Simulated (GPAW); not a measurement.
**TaC: plasmons and their dispersion**

Wanted: the plasmon energy of TaC and how it moves with q. The cell comes from an older database entry, whose edges can differ from later determinations, mostly by under a per cent.

Program: GPAW 26.7.0. Level of theory: DFT, PBE, plane-wave PAW (GPAW data sets), scalar-relativistic, RPA, finite momentum transfer. Results are calculated unless marked as measured.

The database entry behind the starting cell differs from later determinations by our own check (0.1 to 0.3 % short, probably kX units), so it need not match the best structure at ambient conditions.

## Step 1: The starting structure

It takes space group Fm-3m (No. 225, cubic). The conventional cell has a = 4.446 Å, b = 4.446 Å, c = 4.446 Å, α = 90.00°, β = 90.00°, γ = 90.00°. Nearest to Ta lie 6 C at 2.22 Å. Nearest to C lie 6 Ta at 2.22 Å. Farther neighbours are not listed.

Structure file:

```xyz
2
Lattice="0.0000 2.2230 2.2230 2.2230 0.0000 2.2230 2.2230 2.2230 0.0000" Properties=species:S:1:pos:R:3 pbc="T T T"
Ta    0.0000    0.0000    0.0000
C     2.2230    2.2230    2.2230
```

## Step 2: Bands for the response

At the fixed density, many empty bands are solved on the mesh of the response, since the spectrum sums over them.

This step: DFT, PBE, plane-wave PAW (GPAW data sets), scalar-relativistic, bands at fixed density (GPAW 26.7.0).

nscf.py reads:

```python
from ase.dft.bandgap import bandgap
from gpaw import GPAW, FermiDirac

calc = GPAW('gs.gpw').fixed_density(kpts={'size': (17, 17, 17), 'gamma': True}, nbands=34, convergence={'bands': 28},
                                    occupations=FermiDirac(0.05), txt='nscf.txt')
print('gap (eV)', bandgap(calc, output=None)[0])
print('direct gap (eV)', bandgap(calc, direct=True, output=None)[0])
print('top band over the Fermi level (eV)', min(calc.get_eigenvalues(kpt=k)[27] for k in range(len(calc.get_ibz_k_points()))) - calc.get_fermi_level())
calc.write('full.gpw', mode='all')
```

Command:

```bash
$ OMP_NUM_THREADS=1 python nscf.py
```

Numbers of over 12 decimals in the logs are rounded to 6 here.

Log:

```text
Diagonalizing LCAO Hamiltonian
Converting LCAO to pw mode
convergence criteria:
- Maximum integral of absolute [eigenst]ate change: 4e-08 eV^2 / valence electron
maximum number of iterations: 150

SCF iterations
|iter     |      energy | eigst |  dens |
|iter:   1||             | +3.16 |       |
|iter:   2||             | +1.21 |       |
|iter:   3||             | -0.50 |       |
|iter:   4||             | -1.99 |       |
|iter:   5||             | -3.68 |       |
|iter:   6||             | -5.12 |       |
|iter:   7||             | -6.59 |       |
|iter:   8||             | -7.40c|       |
SCF steps: 8
  __  _  _
 | _ |_)|_||  |
 |__||  | ||/\| - 26.7.0

Versions:
  Python: 3.12.14
  ASE:    3.29.0
  Numpy:  2.5.5
  Scipy:  1.18.1
  Libxc:  7.0.0

Input parameters:
  mode=PW(ecut=500.0),
  convergence={'bands': 28},
  gpts=array([18, 18, 18]),
  kpts=MonkhorstPack(size=(17, 17, 17), gamma=True),
  maxiter=150,
  nbands=34,
  occupations=Occupations(name='fermi-dirac', width=0.05, fixmagmom=False),
  parallel={},
  xc=XC(name='PBE')

--- standard output ---
gap (eV) 0.0
direct gap (eV) 0.0
top band over the Fermi level (eV) 37.209755
```

The job ended after 1.8 min (1 thread of Arm Neoverse N1, shared host; peak memory 0.21 GiB).

## Step 3: Loss at finite momentum

The inverse dielectric function at finite momentum is what electrons and inelastic X-rays measure.

This step: DFT, PBE, plane-wave PAW (GPAW data sets), scalar-relativistic, RPA, finite momentum transfer (GPAW 26.7.0).

eels.py reads:

```python
import numpy as np
from gpaw.response.df import DielectricFunction

df = DielectricFunction('full.gpw', frequencies={'type': 'nonlinear', 'domega0': 0.03, 'omega2': 8},
                        ecut=50,
                        eta=0.15,
                        nbands=28,
                        txt='df.txt')
for i, q_c in enumerate([[0.0588235294, 0.0000000000, 0.0000000000], [0.1176470588, 0.0000000000, 0.0000000000], [0.2352941176, 0.0000000000, 0.0000000000], [0.2941176471, 0.0000000000, 0.0000000000], [0.3529411765, 0.0000000000, 0.0000000000], [0.4117647059, 0.0000000000, 0.0000000000]]):
    df.get_eels_spectrum(xc='RPA', q_c=np.array(q_c), filename=f'eels_{i}.csv')
```

Command:

```bash
$ OMP_NUM_THREADS=1 python eels.py
```

Log:

```text
Using integrator: PointIntegrator
NonLinearFrequencyDescriptor(from 0.000 to 113.258 eV, 551 points)
Nonperiodic BCs:  [False False False]
Using integrator: PointIntegrator
NonLinearFrequencyDescriptor(from 0.000 to 113.258 eV, 551 points)
Nonperiodic BCs:  [False False False]
Using integrator: PointIntegrator

Calculating chi0 body with:
    Ground state adapter containing:
    Number of spins: 1
    Number of kpoints: 4913
    Number of irreducible kpoints: 165
    Number of completely occupied states: 8
    Number of partially occupied states: 11

    Linear response parametrization:
    q_c: [0.0588235294, 0.0, 0.0]
    Number of frequency points: 551
    Planewave cutoff: 50.0
    Number of bands: 28
    Number of planewaves: 15
    Broadening (eta): 0.15

Integrating chi0 body.

Symmetries of q_c:
    Direct symmetries (Uq -> q): 6
    Indirect symmetries (TUq -> q): 0
In total 6 allowed symmetries.

969 groups of equivalent kpoints. 80.276817% reduction.

Integral kind: spectral function
```

Run time: 5.2 min. Hardware: 1 thread; peak memory 0.23 GiB.

Numbers from this step:

```
centre of weight of the strongest loss peak in the window : 26.02 eV
```

The loss function −Im 1/ε(q,E) has structure finer than the step of the table below, so its rows give means over 2 eV, whole bins alone (the curve runs from 0 to 36 eV). Peaks (eV: height): q = 0.14 Å⁻¹ 23.3: 2.31, 26.3: 3.30; q = 0.29 Å⁻¹ 23.7: 1.99, 26.8: 3.03; q = 0.58 Å⁻¹ 27.3: 2.53; q = 0.72 Å⁻¹ 28.2: 2.22; q = 0.86 Å⁻¹ 28.5: 2.00.

The momentum lies along (-0.58, 0.58, 0.58); sum at mesh points, not converged in k. The loss function −Im 1/ε(q,E) by energy loss; means over each step:

```
energy loss (eV)  q = 0.14 Å⁻¹  q = 0.29 Å⁻¹  q = 0.58 Å⁻¹  q = 0.72 Å⁻¹  q = 0.86 Å⁻¹  q = 1.01 Å⁻¹
               2        0.0700        0.0577        0.0303        0.0209        0.0154        0.0134
               4        0.0679        0.0717        0.0686        0.0625        0.0541        0.0455
               6        0.0884        0.0826        0.0822        0.0829        0.0832        0.0810
               8         0.125         0.125         0.111         0.106         0.109         0.118
              10         0.168         0.175         0.190         0.189         0.178         0.164
              12         0.177         0.183         0.193         0.193         0.191         0.186
              14         0.223         0.228         0.267         0.295         0.308         0.308
              16         0.397         0.427         0.462         0.460         0.460         0.458
              18         0.719         0.661         0.555         0.532         0.519         0.498
              20         0.848         0.865         0.903         0.891         0.843         0.771
              22          1.27          1.27          1.15          1.03         0.937         0.834
              24          1.86          1.74          1.34          1.17          1.01         0.936
              26          2.72          2.51          1.87          1.59          1.30          1.04
              28          1.77          1.88          2.14          2.08          1.91          1.62
              30         0.807         0.866          1.09          1.14          1.17          1.18
              32         0.464         0.470         0.565         0.642         0.736         0.790
              34         0.260         0.270         0.351         0.428         0.519         0.633
```

## Step 4: Summary of results

| Property | Result |
| --- | --- |
| centre of weight of the strongest loss peak in the window (loss at finite momentum, q = 0.14 per Å) | 26.0 eV |

**Reading.** At q = 0.14 Å⁻¹ the loss function has distinct maxima near 23.3 eV and 26.3 eV. Loss at finite momentum: the centre of weight of the main loss peak, taken over the points above half height, moves from 26.0 eV at q = 0.14 Å⁻¹ to 28.0 eV at 1.01 Å⁻¹. Heights and fine structure depend on the k-mesh and the broadening typed. Spin-orbit coupling is left out although heavy atoms are present. The window ends at 36 eV, and stronger loss can lie above it. 

[Machine, clock and banner lines and Python warnings are left out of the logs.]

[Logs are printed without paths, hosts, clocks, repeated set-up lines and the standing remarks that a program may print on its own settings, such as how far it seeks lower states.]

[Hosts, paths, dates, database ids (printed as entryN), source tags and the programs' standing remarks are cut or masked in the printed files.]
